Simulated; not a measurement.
## How the geometry moves the gap of Ga2O3 (C2/m)

How far does the choice of cell move the gap? The case is Ga2O3 (C2/m).

Program: an electronic-structure code. Level of theory: r2SCAN, HSE06 and G0W0, plane waves, PAW. Results are calculated unless marked as measured.

**Experimental background.**

- Gap 4.88 eV: optical direct gap from Tauc plot; optical transmission, Tauc plot; film (as-deposited 50 nm PLD film, (-201) oriented) on c-plane sapphire (“beta-phase (AlxGa1-x)2O3 thin film with Al composition more than 70%”, 2020, arxiv:2005.05799).

- Gap 4.96 eV: direct optical gap from Tauc plot, film annealed at 800 C; UV-Vis transmission and reflection, Tauc plot; film (80 nm PE-ALD film on sapphire, annealed in O2 at 800 C for 15 min) on sapphire (“Investigation of Ga2O3-Based Deep Ultraviolet Photodetectors Using Plasma-Enhanced Atomic Layer Deposition System”, 2020, pmc:7662978).

- Gap 4.5 eV: optical absorption edge from ellipsometry; spectroscopic ellipsometry; film (oxidised 75 nm GaSe layer, annealed at 800 C in oxygen) on Al2O3 (“Thin Ga2O3 Layers by Thermal Oxidation of van der Waals GaSe Nanostructures for Ultraviolet Photon Sensing”, 2024, pmc:11320379).

- Gap 4.89 eV: direct optical gap from Tauc plot, N2-annealed; optical transmittance, Tauc extrapolation; film (RF-sputtered polycrystalline film, 120 nm, annealed at 800 C for 40 min in N2) on 4H-SiC (“Influence of Annealing Atmosphere on the Characteristics of Ga2O3/4H-SiC n-n Heterojunction Diodes”, 2020, pmc:7013600).

- Gap 5.01 eV: direct optical gap from Tauc plot, film annealed at 700 C; UV-Vis transmission and reflection, Tauc plot; film (80 nm PE-ALD film on sapphire, annealed in O2 at 700 C for 15 min) on sapphire (“Investigation of Ga2O3-Based Deep Ultraviolet Photodetectors Using Plasma-Enhanced Atomic Layer Deposition System”, 2020, pmc:7662978).

This is a selection; 6 further reports are not listed.

Report form: the programs' logs are mostly left out.

## Step 1: The structure

It takes space group C2/m (No. 12, monoclinic). The conventional cell has a = 12.214 Å, b = 3.037 Å, c = 5.798 Å, α = 90.00°, β = 103.83°, γ = 90.00°. Ga has 4 O at 1.83 to 1.86 Å nearest. Nearest to Ga lie 6 O at 1.94 to 2.07 Å. Nearest to O lie 3 Ga at 1.83 to 1.94 Å. Nearest to O lie 4 Ga at 1.86 to 2.07 Å. Nearest to O lie 3 Ga at 1.83 to 1.94 Å. Farther neighbours and most contacts between anions are not listed.

The cell and positions come from the Crystallography Open Database and are kept as given unless a step says otherwise. The default PAW set here is soft_2. Its files were made with PBE.

## Step 2: r2SCAN bands at the given cell

The cheap functional maps the bands first; the places of the edges decide which points the dearer methods must see.

This step: DFT, r2SCAN, plane waves, PAW.

File input.yaml:

```yaml
crystal:
  lattice:
    - [6.107, -1.51855, 0.0]
    - [6.107, 1.51855, 0.0]
    - [-1.3859888959, 0.0, 5.630008738]
  atoms:
    - { symbol: Ga, position: [0.0905, 0.0905, 0.7946] }
    - { symbol: Ga, position: [0.9095, 0.9095, 0.2054] }
    - { symbol: Ga, position: [0.65866, 0.65866, 0.31402] }
    - { symbol: Ga, position: [0.34134, 0.34134, 0.68598] }
    - { symbol: O, position: [0.1645, 0.1645, 0.1098] }
    - { symbol: O, position: [0.8355, 0.8355, 0.8902] }
    - { symbol: O, position: [0.1733, 0.1733, 0.5632] }
    - { symbol: O, position: [0.8267, 0.8267, 0.4368] }
    - { symbol: O, position: [0.4959, 0.4959, 0.2566] }
    - { symbol: O, position: [0.5041, 0.5041, 0.7434] }
kpoints:
  mp_grid: { grid: [8, 8, 4] }
  band_path:
    path:
      - [[0.0, 0.0, 0.0], [-0.2663944, 0.2663944, 0.0]]
      - [[-0.7336056, -0.2663944, 0.0], [-0.5, -0.5, 0.0], [0.0, 0.0, 0.0], [-0.5, -0.5, 0.5], [-0.74186107, -0.25813893, 0.5]]
      - [[-0.25813893, 0.25813893, 0.5], [0.0, 0.0, 0.5], [0.0, 0.0, 0.0]]
      - [[-0.5, 0.0, 0.5], [0.0, 0.0, 0.0], [-0.5, 0.0, 0.0]]
    npoints: 10
hamiltonian:
  xc: r2scan
scf:
  occupations: { method: fermi_dirac, width: 0.02 }
  n_extra_bands: 7
output:
  eigenvalues: true
  forces: true
  stress: true
  write_density: true
  write_potential: true
  elf: true
  volumetric_format: npy
```

On the command line:

```console
$ dft run input.yaml --threads 3 --pin off --max-ram 92160MiB --backend cuda --events-out ev --progress --plain --runs-dir out --devices 1 --max-vram 13GiB
```

It took 28 s on 1 × NVIDIA H100 80GB HBM3 (shared by 6 runs) with 3 threads of AMD EPYC 7R13 (Zen 3), shared host; peak memory 1.2 GiB.

This step gave:

| Quantity | Value |
| --- | --- |
| pressure | 1.257 GPa |
| filled bands | 44 |
| gap | 3.085 eV |
| valence top at | k = (-0.548, -0.452, 0.500) |
| conduction bottom at | Γ |
| least direct gap | 3.115 eV |

The gap is indirect, with the least direct gap 0.03 eV higher.

## Step 3: Relaxing cell and ions

Gaps follow bond lengths, so the structure is brought to rest first.

input.yaml, the sections that differ from step 2:

```yaml
kpoints:
  mp_grid: { grid: [8, 8, 4] }
scf:
  occupations: { method: fermi_dirac, width: 0.02 }
relax:
  f_tol: 0.01
  max_steps: 60
  cell: {}
# crystal, hamiltonian: as in step 2
# output: removed
```

Wall time 24 s (1 × NVIDIA H100 80GB HBM3 (shared by 6 runs) with 3 threads); peak memory 1 GiB; 37 s of CPU time.

Relaxation path:

| step | energy less that of the first step (eV) | largest force component (eV/Å) | pressure (GPa) | volume (Å³) |
| --- | --- | --- | --- | --- |
| 1 | 0.0000 | 0.1101 | 1.26 | 104.42 |
| 2 | -0.0026 | 0.0432 | 0.47 | 104.83 |
| 3 | -0.0030 | 0.0200 | 0.00 | 105.06 |
| 4 | -0.0031 | 0.0083 | -0.03 | 105.06 |
| 5* | -0.0036 | 0.0083 | -0.03 | 105.06 |

Relaxation steps marked * repeat the geometry before them on a plane-wave basis chosen anew for their cell, so energy and pressure can jump there.

Forces are held to the 4 operations that the run works with; a distortion that breaks them can't arise in this run.

```csv
cell as run,before,after,change
a (Å),6.293,6.313,+0.3 %
b (Å),6.293,6.313,+0.3 %
c (Å),5.798,5.809,+0.2 %
α (°),103.41,103.40,-0.0 %
β (°),103.41,103.40,-0.0 %
γ (°),27.93,27.86,-0.2 %
volume (Å³/atom),10.44,10.51,+0.6 %
```

Final coordinates:

```cif
data_structure
_symmetry_space_group_name_H-M 'P 1'
_symmetry_Int_Tables_number 1
_cell_length_a 6.3134
_cell_length_b 6.3134
_cell_length_c 5.8088
_cell_angle_alpha 103.403
_cell_angle_beta 103.403
_cell_angle_gamma 27.859
_cell_volume 105.06
loop_
_atom_site_label
_atom_site_type_symbol
_atom_site_fract_x
_atom_site_fract_y
_atom_site_fract_z
_atom_site_occupancy
Ga1 Ga 0.09047 0.09047 0.79461 1
Ga2 Ga 0.90953 0.90953 0.20539 1
Ga3 Ga 0.65879 0.65879 0.31429 1
Ga4 Ga 0.34121 0.34121 0.68571 1
O5 O 0.16417 0.16417 0.10908 1
O6 O 0.83583 0.83583 0.89092 1
O7 O 0.17335 0.17335 0.56353 1
O8 O 0.82665 0.82665 0.43647 1
O9 O 0.49630 0.49630 0.25625 1
O10 O 0.50370 0.50370 0.74375 1
```

## Step 4: r2SCAN at the relaxed cell

File input.yaml:

```yaml
crystal:
  lattice:
    - [6.1277229278, -1.5198155994, 0.001877649]
    - [6.1277229278, 1.5198155994, 0.001877649]
    - [-1.3889609882, 0.0, 5.6402654905]
  atoms:
    - { symbol: Ga, position: [0.0904652023, 0.0904652023, 0.7946077346] }
    - { symbol: Ga, position: [0.9095347977, 0.9095347977, 0.2053922654] }
    - { symbol: Ga, position: [0.6587867822, 0.6587867822, 0.314289123] }
    - { symbol: Ga, position: [0.3412132178, 0.3412132178, 0.685710877] }
    - { symbol: O, position: [0.1641660412, 0.1641660412, 0.109080794] }
    - { symbol: O, position: [0.8358339588, 0.8358339588, 0.890919206] }
    - { symbol: O, position: [0.1733518831, 0.1733518831, 0.5635267302] }
    - { symbol: O, position: [0.8266481169, 0.8266481169, 0.4364732698] }
    - { symbol: O, position: [0.4962990354, 0.4962990354, 0.2562464097] }
    - { symbol: O, position: [0.5037009646, 0.5037009646, 0.7437535903] }
kpoints:
  mp_grid: { grid: [8, 8, 4] }
  band_path:
    path:
      - [[0.0, 0.0, 0.0], [-0.2663944, 0.2663944, 0.0]]
      - [[-0.7336056, -0.2663944, 0.0], [-0.5, -0.5, 0.0], [0.0, 0.0, 0.0], [-0.5, -0.5, 0.5], [-0.74186107, -0.25813893, 0.5]]
      - [[-0.25813893, 0.25813893, 0.5], [0.0, 0.0, 0.5], [0.0, 0.0, 0.0]]
      - [[-0.5, 0.0, 0.5], [0.0, 0.0, 0.0], [-0.5, 0.0, 0.0]]
    npoints: 10
hamiltonian:
  xc: r2scan
scf:
  occupations: { method: fermi_dirac, width: 0.02 }
  n_extra_bands: 7
output:
  eigenvalues: true
  forces: true
  stress: true
  write_density: true
  write_potential: true
  elf: true
  volumetric_format: npy
```

Elapsed: 12 s, on 1 × NVIDIA H100 80GB HBM3 (shared by 6 runs) with 3 threads; peak memory 1.3 GiB.

This step gave:

```yaml
pressure: -0.02849 GPa
gap: 3.021 eV
valence_top_at: k = (-0.548, -0.452, 0.500)
conduction_bottom_at: Γ
least_direct_gap: 3.051 eV
```

The gap is indirect, with the least direct gap 0.03 eV higher.

## Step 5: HSE06 at the relaxed cell

The screened hybrid is the usual rung above semilocal functionals: a quarter of exact exchange, cut off beyond a few ångström.

This step: DFT, HSE06, plane waves, PAW.

Edit input.yaml of step 4 so:

```diff
@@ -17,14 +17,19 @@
 kpoints:
-  mp_grid: { grid: [8, 8, 4] }
+  mp_grid: { grid: [6, 6, 4] }
   band_path:
     path:
-      - [[0.0, 0.0, 0.0], [-0.2663944, 0.2663944, 0.0]]
-      - [[-0.7336056, -0.2663944, 0.0], [-0.5, -0.5, 0.0], [0.0, 0.0, 0.0], [-0.5, -0.5, 0.5], [-0.74186107, -0.25813893, 0.5]]
-      - [[-0.25813893, 0.25813893, 0.5], [0.0, 0.0, 0.5], [0.0, 0.0, 0.0]]
-      - [[-0.5, 0.0, 0.5], [0.0, 0.0, 0.0], [-0.5, 0.0, 0.0]]
-    npoints: 10
+      - [0.0, 0.0, 0.0]
+      - [-0.2663944, 0.2663944, 0.0]
+      - [-0.7336056, -0.2663944, 0.0]
+      - [-0.5, -0.5, 0.0]
+      - [-0.5, -0.5, 0.5]
+      - [-0.74186107, -0.25813893, 0.5]
+      - [-0.25813893, 0.25813893, 0.5]
+      - [0.0, 0.0, 0.5]
+      - [-0.548372214, -0.451627786, 0.5]
+    npoints: 1
 hamiltonian:
-  xc: r2scan
+  xc: hse06
 scf:
-  occupations: { method: fermi_dirac, width: 0.02 }
+  occupations: { method: fixed }
   n_extra_bands: 7
@@ -32,7 +37 @@
   eigenvalues: true
-  forces: true
-  stress: true
-  write_density: true
-  write_potential: true
-  elf: true
-  volumetric_format: npy
```

The job ended after 82 s (1 × NVIDIA H100 80GB HBM3 (shared by 6 runs) with 3 threads; peak memory 2.5 GiB; 2.1 min of CPU time).

This step gave:

```
gap                  : 4.178 eV
valence top at       : k = (-0.548, -0.452, 0.500)
conduction bottom at : Γ
least direct gap     : 4.195 eV
```

The gap stands +1.16 eV against r2SCAN.

## Step 6: G0W0 at the relaxed cell

G0W0 replaces the xc potential by the self-energy, built once from these orbitals. Only a window of levels is corrected, while the sums run over the empty bands that the input names.

This step: G0W0 on r2SCAN, plane waves, PAW.

Edit input.yaml of step 5 so:

```diff
@@ -18,20 +18,11 @@
   mp_grid: { grid: [6, 6, 4] }
-  band_path:
-    path:
-      - [0.0, 0.0, 0.0]
-      - [-0.2663944, 0.2663944, 0.0]
-      - [-0.7336056, -0.2663944, 0.0]
-      - [-0.5, -0.5, 0.0]
-      - [-0.5, -0.5, 0.5]
-      - [-0.74186107, -0.25813893, 0.5]
-      - [-0.25813893, 0.25813893, 0.5]
-      - [0.0, 0.0, 0.5]
-      - [-0.548372214, -0.451627786, 0.5]
-    npoints: 1
 hamiltonian:
-  xc: hse06
+  xc: r2scan
 scf:
   occupations: { method: fixed }
-  n_extra_bands: 7
-output:
-  eigenvalues: true
+gw:
+  n_empty_bands: 267
+  ecut_chi: 108
+  qp_bands: [v3, c3]
+  qp_kpoints: band_edges
+  screening: { model: contour_deformation }
```

It took 4.5 min on 1 × NVIDIA H100 80GB HBM3 (shared by 6 runs) with 3 threads; peak memory 2.7 GiB.

This step gave:

```
bands summed                                 : 311
RPA ε∞ on this mesh (eigenvalues)            : 3.471, 3.581, 3.600
plane waves in the screening matrix          : 275
G0W0 gap on the mesh                         : 4.489 eV
k of the valence top                         : -0.5, -0.5, -0.5
k of the conduction bottom                   : 0, 0, 0
starting gap on the mesh                     : 3.035 eV
least direct G0W0 gap on the computed points : 4.495 eV
```

The gap on the mesh goes from 3.04 eV to 4.49 eV, a correction of +1.45 eV. Between the two edge states, bare exchange in place of the xc potential would open the gap by 9.76 eV, and correlation takes back 8.30 eV.

## Step 7: G0W0 at the given cell

File input.yaml:

```yaml
crystal:
  lattice:
    - [6.107, -1.51855, 0.0]
    - [6.107, 1.51855, 0.0]
    - [-1.3859888959, 0.0, 5.630008738]
  atoms:
    - { symbol: Ga, position: [0.0905, 0.0905, 0.7946] }
    - { symbol: Ga, position: [0.9095, 0.9095, 0.2054] }
    - { symbol: Ga, position: [0.65866, 0.65866, 0.31402] }
    - { symbol: Ga, position: [0.34134, 0.34134, 0.68598] }
    - { symbol: O, position: [0.1645, 0.1645, 0.1098] }
    - { symbol: O, position: [0.8355, 0.8355, 0.8902] }
    - { symbol: O, position: [0.1733, 0.1733, 0.5632] }
    - { symbol: O, position: [0.8267, 0.8267, 0.4368] }
    - { symbol: O, position: [0.4959, 0.4959, 0.2566] }
    - { symbol: O, position: [0.5041, 0.5041, 0.7434] }
kpoints:
  mp_grid: { grid: [6, 6, 4] }
hamiltonian:
  xc: r2scan
scf:
  occupations: { method: fixed }
gw:
  n_empty_bands: 266
  ecut_chi: 108
  qp_bands: [v3, c3]
  qp_kpoints: band_edges
  screening: { model: contour_deformation }
```

Elapsed: 2.6 min, on 1 × NVIDIA H100 80GB HBM3 (shared by 6 runs) with 3 threads; peak memory 2.7 GiB.

This step gave:

```
bands summed                                 : 310
RPA ε∞ on this mesh (eigenvalues)            : 3.458, 3.569, 3.589
plane waves in the screening matrix          : 275
G0W0 gap on the mesh                         : 4.564 eV
k of the valence top                         : -0.5, -0.5, -0.5
k of the conduction bottom                   : 0, 0, 0
starting gap on the mesh                     : 3.100 eV
least direct G0W0 gap on the computed points : 4.569 eV
```

The gap on the mesh goes from 3.10 eV to 4.56 eV, a correction of +1.46 eV. Between the two edge states, bare exchange in place of the xc potential would open the gap by 9.77 eV, and correlation takes back 8.31 eV.

## Step 8: Together

G0W0 rows are gaps on the mesh, lowered by the amount that the mesh misses the start's edges, a rough step that assumes the same correction there.

| level | given cell (eV) | relaxed cell (eV) | change (eV) |
| --- | --- | --- | --- |
| r2SCAN | 3.08 | 3.02 | −0.06 |
| HSE06 | - | 4.18 | - |
| G0W0@r2SCAN | 4.55 | 4.47 | −0.07 |

## Step 9: Summary of results

| Item | Value |
| --- | --- |
| volume change | +0.6 % |
| r2SCAN, given cell | 3.08 eV |
| r2SCAN, relaxed cell | 3.02 eV |
| HSE06, relaxed cell | 4.18 eV |
| G0W0@r2SCAN, relaxed cell | 4.47 eV |
| G0W0@r2SCAN, given cell | 4.55 eV |
| known limits | not at the basis limit; no spin-orbit coupling |

In words: Relaxation changes the volume by +0.6 % and the gap by −0.06 eV (r2SCAN) and −0.07 eV (G0W0@r2SCAN). Against experiment, by G0W0@r2SCAN at the given cell: the gap of 4.55 eV lies +0.05 eV from the measured 4.5 eV (optical, on Al2O3, 2024). An exciton line or allowed optical edge lies below the quasiparticle gap by the binding energy; a forbidden edge can push the onset above it. The calculation has static nuclei and no excitons; a measured gap holds zero-point and thermal motion, which mostly lowers it. Bands and cutoff are finite, so the gap is not at the basis limit. The miss can reach some tenths of an eV and take either sign; the mesh is an error of its own. The many-body steps are scalar-relativistic: spin-orbit coupling is not in them.

[Paths, hosts, dates, memory and timing lines, banners, echoed tables and standing remarks are left out of the program output.]

[Logs are printed without paths, hosts, clocks, repeated set-up lines and the standing remarks that a program may print on its own settings, such as how far it seeks lower states.]

[Runs of the session that timed out or met a known fault of the program may be left out.]

[Cells called generated may have been cut or substituted from an entry of the Crystallography Open Database or the Materials Project.]

[Hosts, paths, dates, database ids (printed as entryN), source tags and the programs' standing remarks are cut or masked in the printed files.]
